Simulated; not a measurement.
**Te2Pd (P-3m1): Migdal–Eliashberg transition temperature**

Aim: the phonon-mediated transition temperature of Te2Pd (P-3m1) at ambient pressure, over a range of μ*. The cell shown first is a relaxed one, from steps not shown here.

Method: DFT PBEsol, scalar-relativistic, plane waves, PAW.

The experiments to compare with:

For PdTe2 (modified Bridgman single crystal, current in ab-plane), “Heat capacity evidence for conventional superconductivity in the Type-II Dirac semi-metal PdTe2” (2018, arxiv:1801.03288) gives, by electrical resistivity: superconducting transition temperature (Tc from drop to zero resistance) 1.75 K.

## 1. The cell after earlier relaxation steps

Symmetry: P-3m1, No. 164, trigonal system. Conventional cell: a = 4.047 Å, b = 4.047 Å, c = 5.059 Å, α = 90.00°, β = 90.00°, γ = 120.00°. Nearest to Te lie 3 Pd at 2.70 Å. Nearest to Pd lie 6 Te at 2.70 Å. Farther neighbours and most contacts between anions are not listed.

## 2. Resistivity: q 3×3×2, k 6×6×4, scattering 12×12×8

The run that gives the couplings also evaluates McMillan's and Allen and Dynes's formulas and, where asked, the Eliashberg equations, over a range of μ*.

File input.yaml:

```yaml
crystal:
  lattice:
    - [4.047406115, 0.0, 0.0]
    - [-2.0237030575, 3.505156515, 0.0]
    - [0.0, 0.0, 5.0591199262]
  atoms:
    - { symbol: Te, position: [0.3333333333, 0.6666666667, 0.2656486434] }
    - { symbol: Te, position: [0.6666666667, 0.3333333333, 0.7343513566] }
    - { symbol: Pd, position: [0.0, 0.0, 0.0] }
kpoints:
  mp_grid: { grid: [6, 6, 4] }
hamiltonian:
  xc: pbesol
scf:
  occupations: { method: methfessel_paxton, width: 0.2 }
output:
  eigenvalues: true
phonons:
  method: dfpt
  qmesh: [3, 3, 2]
  temperatures: { t_max: 1000, t_step: 50 }
  qpath:
    path:
      - [[0.0, 0.0, 0.0], [0.5, 0.0, 0.0], [0.33333333, 0.33333333, 0.0], [0.0, 0.0, 0.0], [0.0, 0.0, 0.5], [0.5, 0.0, 0.5], [0.33333333, 0.33333333, 0.5], [0.0, 0.0, 0.5]]
      - [[0.5, 0.0, 0.5], [0.5, 0.0, 0.0]]
      - [[0.33333333, 0.33333333, 0.5], [0.33333333, 0.33333333, 0.0]]
    npoints: 10
  electrical_resistivity:
    mesh: [12, 12, 8]
    temperatures: [20.0, 50.0, 80.0, 100.0, 150.0, 200.0, 273.0, 300.0, 400.0, 500.0, 600.0, 800.0]
  superconductivity: { mesh: [12, 12, 8] }
```

Run with:

```sh
$ dft run input.yaml --threads 8 --pin off --max-ram 16384MiB --backend cpu --events-out ev --progress --plain --runs-dir out
```

Numbers of over 12 decimals in the logs are rounded to 6 here.

The log of the run:

```text
Warning: phonons: the dynamical matrix that this run interpolates holds no multipole term above the dipole-dipole one, and a site of this crystal is no centre of inversion, so its interpolated transverse optical and acoustic branches and sound speeds can stay off near Gamma, and the density of states and the thermodynamics with them. What a run solves at a wave vector of phonons.qpoints, Gamma apart, where the deck admits one, is free of this, and under fd what a larger phonons.supercell samples
Engine: dft, aarch64-unknown-linux-gnu
Pseudopotentials: kind: paw
Pseudopotential: Te, paw, valence charge 16, recommended cutoff 420 eV (normal), Te.paw
Pseudopotential: Pd, paw, valence charge 18, recommended cutoff 420 eV (normal), Pd.paw
Functional definition: PBEsol
  exchange = pbesol_x
  correlation = pbesol_c
Crystal: 3 atoms, lattice volume = 71.773 Å³
Basis set: ecut = 420 eV, 1397 PW (Γ), exchange–correlation on 60×60×72 points (8 copies of the dense FFT grid, shifted against one another)
Bands: 30, of which v1, the nominal top of the filled ones, is band 25 counted from 1 (24 counted from 0)
Symmetry: 12 space group operations
k-points: 24 of 144
Non-local potential: Te, projectors of the file, l = 0: 2, l = 1: 2, l = 2: 2, l = 3: 2
Non-local potential: Pd, projectors of the file, l = 0: 2, l = 1: 2, l = 2: 2, l = 3: 1
PAW form: soft (Blöchl's): semilocal exchange-correlation on the pseudo side does not see the compensation charge
PAW frozen core: Te, regenerated for the run's functional, and the local potential with it (the file was generated under x = pbe(κ = 0.804, μ = 0.219515), c = pbe(β = 0.066725))
PAW frozen core: Pd, regenerated for the run's functional, and the local potential with it (the file was generated under x = pbe(κ = 0.804, μ = 0.219515), c = pbe(β = 0.066725))
PAW one-centre angular grid: Te, 590 points (default); XC on 64 Gauss nodes
PAW one-centre angular grid: Pd, 590 points (default); XC on 64 Gauss nodes
Initial density: superposition of atomic densities (neutral atoms: chi_scale 0, normalization atom), corrected by the library's trained network
Initial wavefunctions: pseudopotential atomic-orbital guess
Functional: x = pbesol(κ = 0.804, μ = 0.123457), c = pbesol(β = 0.046)
SCF iter   1: F=—  HF=-20710.772296 eV  |F-HF|=—  |Δ(HF+E_count)|=         —  Δρ=7.42e-3  dr2=4.81e-2  ethr=1.77e-3  ⟨swp⟩=5.8  Hψ=2973  notcnv=0
preconditioner: auto → LDOS  [metal: Δε(μ)=0.047 eV  Ē_g=8.854 eV  σ=0.200 eV  W_gap=0.20  n_scr=22 (ndim 8)  ℏωp=20.6 eV  f_vac=0.010  D(μ)=1.66/eV (n_scr^D=8)  β→1.0]
SCF iter   2: F=—  HF=-20710.767916 eV  |F-HF|=—  |Δ(HF+E_count)|=   4.38e-3  S|Δr|=    0.00e0  Δρ=4.18e-3  dr2=1.06e-2  ethr=9.62e-5  ⟨swp⟩=2.0  Hψ=1484  notcnv=0
preconditioner: auto → Kerker (q_TF=auto, 2.569 Å⁻¹)  [metal: Δε(μ)=0.043 eV  Ē_g=8.889 eV  σ=0.200 eV  W_gap=0.18  n_scr=22 (ndim 8)  ℏωp=20.6 eV  f_vac=0.007  D(μ)=1.66/eV (n_scr^D=8)  β→0.5]
SCF iter   3: F=—  HF=-20710.764487 eV  |F-HF|=—  |Δ(HF+E_count)|=   3.43e-3  S|Δr|=    0.00e0  Δρ=8.16e-4  dr2=7.90e-4  ethr=2.12e-5  ⟨swp⟩=3.0  Hψ=1326  notcnv=0
SCF iter   4: F=—  HF=-20710.764372 eV  |F-HF|=—  |Δ(HF+E_count)|=   1.15e-4  S|Δr|=    0.00e0  Δρ=2.03e-4  dr2=7.98e-5  ethr=1.58e-6  ⟨swp⟩=2.3  Hψ=1023  notcnv=0
SCF iter   5: F=—  HF=-20710.764371 eV  |F-HF|=—  |Δ(HF+E_count)|=   1.54e-6  S|Δr|=    0.00e0  Δρ=9.11e-5  dr2=1.04e-5  ethr=1.60e-7  ⟨swp⟩=2.0  Hψ=869  notcnv=0
SCF iter   6: F=—  HF=-20710.764363 eV  |F-HF|=—  |Δ(HF+E_count)|=   7.86e-6  S|Δr|=    0.00e0  Δρ=2.75e-5  dr2=8.67e-7  ethr=2.09e-8  ⟨swp⟩=2.0  Hψ=939  notcnv=0
SCF iter   7: F=—  HF=-20710.764366 eV  |F-HF|=—  |Δ(HF+E_count)|=   2.82e-6  S|Δr|=    0.00e0  Δρ=7.02e-6  dr2=6.37e-8  ethr=1.73e-9  ⟨swp⟩=2.0  Hψ=976  notcnv=0
SCF iter   8: F=—  HF=-20710.764366 eV  |F-HF|=—  |Δ(HF+E_count)|=   4.13e-9  S|Δr|=    0.00e0  Δρ=3.10e-6  dr2=1.03e-8  ethr=1.27e-10  ⟨swp⟩=2.0  Hψ=1213  notcnv=0
SCF iter   9: F=—  HF=-20710.764366 eV  |F-HF|=—  |Δ(HF+E_count)|=  8.95e-10  S|Δr|=    0.00e0  Δρ=1.10e-6  dr2=1.40e-9  ethr=2.07e-11  ⟨swp⟩=2.0  Hψ=1146  notcnv=0
SCF iter  10: F=—  HF=-20710.764366 eV  |F-HF|=—  |Δ(HF+E_count)|=  5.46e-11  S|Δr|=    0.00e0  Δρ=2.52e-7  dr2=4.79e-11  ethr=2.80e-12  ⟨swp⟩=3.0  Hψ=1262  notcnv=0
[...]
SCF 1 converged in 11 iterations: F = -20710.764366 eV  dr2 = 2.83e-12
  greatest PAW one-centre occupation: 0.999 electrons in one spin orbital (limit 2), on the Pd atom at site 2 (counted from 0), in its partial waves of l = 0
Initial density: read from a saved state, or passed on in memory by an earlier SCF of this step, an earlier step, the calling program or the single point that the run made first
[...]
eigensolver tolerance schedule: the retry pair's looser diagonalisation over-reported the residual by 435640.97 of it (diagonalisation noise at an unbounded share of the residual, at the tolerance the schedule requests for it); recorded, not acted on — ethr = c·dr2/N_el stays at c = 1.0e-1
preconditioner: auto → Kerker (q_TF=auto, 2.569 Å⁻¹)  [metal: Δε(μ)=0.050 eV  Ē_g=8.884 eV  σ=0.200 eV  W_gap=0.21  n_scr=22 (ndim 8)  ℏωp=20.6 eV  f_vac=0.006  D(μ)=1.63/eV (n_scr^D=8)]
[...]
SCF 2 converged in 3 iterations: F = -20710.764366 eV  dr2 = 5.00e-12
phonons: the bands overlap, so this run is a metal and interpolates without the dipole-dipole term. If the crystal is really an insulator or semiconductor, its LO-TO splitting is missing
NSCF: frozen V_eff on 24 k-points
WARN: eigensolver did not converge (k=8): 1 band(s) unlocked after 20 sweeps at ethr=1.38e-12 eV (storage-precision floor; scheduled 1.00e-12 eV) (lowest unlocked band 29, counted from 0; max residual 2.33e-5 eV among the unlocked bands, 2.33e-5 eV over every band; other slots of this pass that fall short are told together in one closing line; warning suppressed until the next SCF loop or pass starts)
NSCF: frozen V_eff on 47 k-points
DFPT response loops at q = (0, 0, 0) (fractional): preconditioner auto → Kerker (q_TF=auto, 2.569 Å⁻¹) (partly filled bands, converged f_vac=0.006); β = 1.00, the filter's whole step (`scf.mixing.beta` (0.50) is not read by the response loops under this deck's `scf.mixing.preconditioner`; to damp them name `kerker` or `kerker_dos`, under which they read `scf.mixing.beta`, and type it under 1.00, their step now; both keys bind the ground state too); Broyden in place of MSR1
NSCF: frozen V_eff on 94 k-points
DFPT response loops at q = (0, 0, -0.5) (fractional): mixed as the last ones told, above
NSCF: frozen V_eff on 168 k-points
[...]
mean free path at 20 K (of a tensor a third of its trace): 1959 nm by what each carries, 1523 by the Fermi surface alone
  Hall coefficient in a weak field at 20 K (a third of the trace): -2.754e-10 m³/C (how far it moves between the two finest meshes is not known); by each state's relaxation time: -2.871e-10 m³/C; by a constant relaxation time: -1.987e-10 m³/C
  mean free path at 50 K (of a tensor a third of its trace): 113 nm by what each carries, 92.9 by the Fermi surface alone
  Hall coefficient in a weak field at 50 K (a third of the trace): -2.183e-10 m³/C (how far it moves between the two finest meshes is not known); by each state's relaxation time: -2.134e-10 m³/C; by a constant relaxation time: -1.989e-10 m³/C
  mean free path at 80 K (of a tensor a third of its trace): 44.9 nm by what each carries, 38.7 by the Fermi surface alone
  Hall coefficient in a weak field at 80 K (a third of the trace): -2.159e-10 m³/C (how far it moves between the two finest meshes is not known); by each state's relaxation time: -2.076e-10 m³/C; by a constant relaxation time: -1.992e-10 m³/C
  mean free path at 100 K (of a tensor a third of its trace): 31.9 nm by what each carries, 27.9 by the Fermi surface alone
  Hall coefficient in a weak field at 100 K (a third of the trace): -2.155e-10 m³/C (how far it moves between the two finest meshes is not known); by each state's relaxation time: -2.067e-10 m³/C; by a constant relaxation time: -1.990e-10 m³/C
  mean free path at 150 K (of a tensor a third of its trace): 18.8 nm by what each carries, 16.7 by the Fermi surface alone
  Hall coefficient in a weak field at 150 K (a third of the trace): -2.154e-10 m³/C (how far it moves between the two finest meshes is not known); by each state's relaxation time: -2.064e-10 m³/C; by a constant relaxation time: -1.981e-10 m³/C
  mean free path at 200 K (of a tensor a third of its trace): 13.6 nm by what each carries, 12.0 by the Fermi surface alone
  Hall coefficient in a weak field at 200 K (a third of the trace): -2.157e-10 m³/C (how far it moves between the two finest meshes is not known); by each state's relaxation time: -2.067e-10 m³/C; by a constant relaxation time: -1.969e-10 m³/C
  mean free path at 273 K (of a tensor a third of its trace): 9.78 nm by what each carries, 8.62 by the Fermi surface alone
  Hall coefficient in a weak field at 273 K (a third of the trace): -2.167e-10 m³/C (how far it moves between the two finest meshes is not known); by each state's relaxation time: -2.077e-10 m³/C; by a constant relaxation time: -1.950e-10 m³/C
  mean free path at 300 K (of a tensor a third of its trace): 8.87 nm by what each carries, 7.81 by the Fermi surface alone
  Hall coefficient in a weak field at 300 K (a third of the trace): -2.172e-10 m³/C (how far it moves between the two finest meshes is not known); by each state's relaxation time: -2.083e-10 m³/C; by a constant relaxation time: -1.943e-10 m³/C
  mean free path at 400 K (of a tensor a third of its trace): 6.63 nm by what each carries, 5.80 by the Fermi surface alone
  Hall coefficient in a weak field at 400 K (a third of the trace): -2.175e-10 m³/C (how far it moves between the two finest meshes is not known); by each state's relaxation time: -2.087e-10 m³/C; by a constant relaxation time: -1.906e-10 m³/C
  mean free path at 500 K (of a tensor a third of its trace): 5.32 nm by what each carries, 4.62 by the Fermi surface alone
  Hall coefficient in a weak field at 500 K (a third of the trace): -2.162e-10 m³/C (how far it moves between the two finest meshes is not known); by each state's relaxation time: -2.074e-10 m³/C; by a constant relaxation time: -1.852e-10 m³/C
  mean free path at 600 K (of a tensor a third of its trace): 4.45 nm by what each carries, 3.85 by the Fermi surface alone
  Hall coefficient in a weak field at 600 K (a third of the trace): -2.126e-10 m³/C (how far it moves between the two finest meshes is not known); by each state's relaxation time: -2.038e-10 m³/C; by a constant relaxation time: -1.780e-10 m³/C
  mean free path at 800 K (of a tensor a third of its trace): 3.37 nm by what each carries, 2.89 by the Fermi surface alone
  Hall coefficient in a weak field at 800 K (a third of the trace): -1.998e-10 m³/C (how far it moves between the two finest meshes is not known); by each state's relaxation time: -1.911e-10 m³/C; by a constant relaxation time: -1.594e-10 m³/C
  the resistivity times a path that all electrons share, by the Fermi surface of the deck's mesh alone (a third of the trace): 1.308e-15 Ω·m²
  not converged in the mesh (λ; λ_tr; the resistivity at 20 K by 38.86 %; the resistivity at 50 K by 76.02 %; the resistivity at 80 K by 84.31 %; the resistivity at 100 K by 80.67 %; the resistivity at 150 K by 75.69 %; the resistivity at 200 K by 72.06 %; the resistivity at 273 K by 66.62 %; the resistivity at 300 K by 65.07 %; the resistivity at 400 K by 62.57 %; the resistivity at 500 K by 62.25 %; the resistivity [...]
  vibrations of 18 cells: unjudged by the run; compare a larger repeat
  the changes of the potential over all sites missed a rigid shift's by 0.00 % (the site terms' by 0.03 %)
  at the force constants' own smearing the fine mesh and the k-points of their solves give squared frequencies that differ by 36.4 % of the larger at the most, at (0, 0, 0)
--- Superconductivity: potentials and phonons of a 3×3×2 supercell ---
           mesh         λ    ħω_log (meV)  μ* declared at (meV)
        12×12×8    0.4465          10.847               12.561
          6×6×4    7.3863          10.370               10.639
  λ by the species' shares of the modes' patterns: Te 0.3536, Pd 0.0929
  with the Fermi level up to 23.0 meV (the hardest mode) off, states and modes as they are: density of states 0.6542 to 1.9455 /eV of one spin and cell, λ 0.4228 to 1.4112
  transition temperature on the deck's mesh (K), isotropic and anisotropic, restricted to the Fermi surface (FSR) and over the full bandwidth (FBW), and the last with the density of states resolved in a narrower window:
        μ*   McMillan   Allen–Dynes      iso. FSR      iso. FBW    aniso. FSR    aniso. FBW  narrow window
      0.08      1.329         1.356         1.250         1.250         1.418         1.426          1.425
      0.10      0.936         0.954         0.856         0.855         1.008         1.013          1.012
      0.12      0.621         0.631         0.552         0.552         0.685         0.688          0.688
      0.13      0.492         0.500         0.432         0.432         0.554         0.556          0.556
      0.14      0.381         0.387         0.331         0.332         0.442         0.444          0.443
      0.16      0.211         0.214         0.181         0.182         0.267         0.269          0.269
      0.20      0.040         0.041    none_found    none_found    none_found    none_found     none_found
  none_found: no transition down to 0.1 K
  isotope coefficients −∂ln Tc/∂ln M under μ* = 0.13, the force constants as they are, of the isotropic transitions restricted to the Fermi surface and over the full bandwidth: Te 0.251 and 0.253, Pd 0.033 and 0.033
  gaps at the Fermi level over the full bandwidth under μ* = 0.1, 0.253 K: 0.055 to 0.206 meV
  gaps at the Fermi level over the full bandwidth under μ* = 0.13, 0.139 K: 0.023 to 0.116 meV
  gaps at the Fermi level over the full bandwidth under μ* = 0.16, 0.067 K: 0.007 to 0.058 meV
  not converged in the mesh (λ, the transition temperature): between neighbouring meshes, the two finest first, λ moves by 1554.29 % and the anisotropic transition temperature over the full bandwidth at μ* = 0.13 by 1864.45 %; converged means that the two finest part by at most 2.00 % and 5.00 %
  vibrations of 18 cells: unjudged by the run; compare a larger repeat
  the changes of the potential over all sites missed a rigid shift's by 0.00 % (the site terms' by 0.03 %)
  at the force constants' own smearing the fine mesh and the k-points of their solves give squared frequencies that differ by 36.4 % of the larger at the most, at (0, 0, 0)
[key lines of the parts left out:]
SCF converged after 11 iterations
Free energy (F): -20710.764366 eV
Fermi energy:    13.117734 eV
```

The job ended after 9.1 min (8 threads of Arm Neoverse V1, shared host; peak memory 4.9 GiB).

This step gave:

```
volume per atom                                                                : 23.92 Å³
metallic on mesh                                                               : yes
gap on the k-mesh                                                              : 0 eV
zero point energy                                                              : 0.06584 eV/cell
share of imaginary modes in the plain interpolation between solved wavevectors : 0
highest frequency, solved or plainly interpolated                              : 186.4 cm⁻¹
Debye temperature (second moment)                                              : 236 K
resistivity at 300 K                                                           : 16.76 μΩ cm, mean of the axes
coupling constant λ                                                            : 0.4465
density of states at the Fermi level                                           : 0.6879 states/eV a spin and cell
log mean phonon energy ħω_log                                                  : 10.85 meV
transport coupling constant λ_tr                                               : 0.4639, 0.4639, 0.4712 (xx, yy, zz)
Drude plasma energy                                                            : 5.749, 5.749, 5.65 eV (xx, yy, zz)
resistivity times mean free path                                               : 13.27, 13.27, 12.71 × 10⁻¹⁶ Ω m² (xx, yy, zz)
second-moment phonon energy ħω₂                                                : 12.56 meV
```

An empty cell: under 1 mK by a formula, or no transition down to the floor of the Eliashberg search. Transition temperatures:

```csv
μ*,McMillan Tc (K),Allen–Dynes Tc (K),isotropic Fermi-surface Tc (K),isotropic full bandwidth Tc (K),anisotropic Fermi-surface Tc (K),anisotropic full bandwidth Tc (K),anisotropic narrow window Tc (K)
0.08,1.33,1.36,1.25,1.25,1.42,1.43,1.43
0.1,0.936,0.954,0.856,0.855,1.01,1.01,1.01
0.12,0.621,0.631,0.552,0.552,0.685,0.688,0.688
0.13,0.492,0.5,0.432,0.432,0.554,0.556,0.556
0.14,0.381,0.387,0.331,0.332,0.442,0.444,0.443
0.16,0.211,0.214,0.181,0.182,0.267,0.269,0.269
0.2,0.04,0.0405,-,-,-,-,-
```

(Continued in part 2 of 2.)

[Logs are printed without paths, hosts, clocks, repeated set-up lines and the standing remarks that a program may print on its own settings, such as how far it seeks lower states.]

[Hosts, paths, dates, database ids (printed as entryN), source tags and the programs' standing remarks are cut or masked in the printed files.]
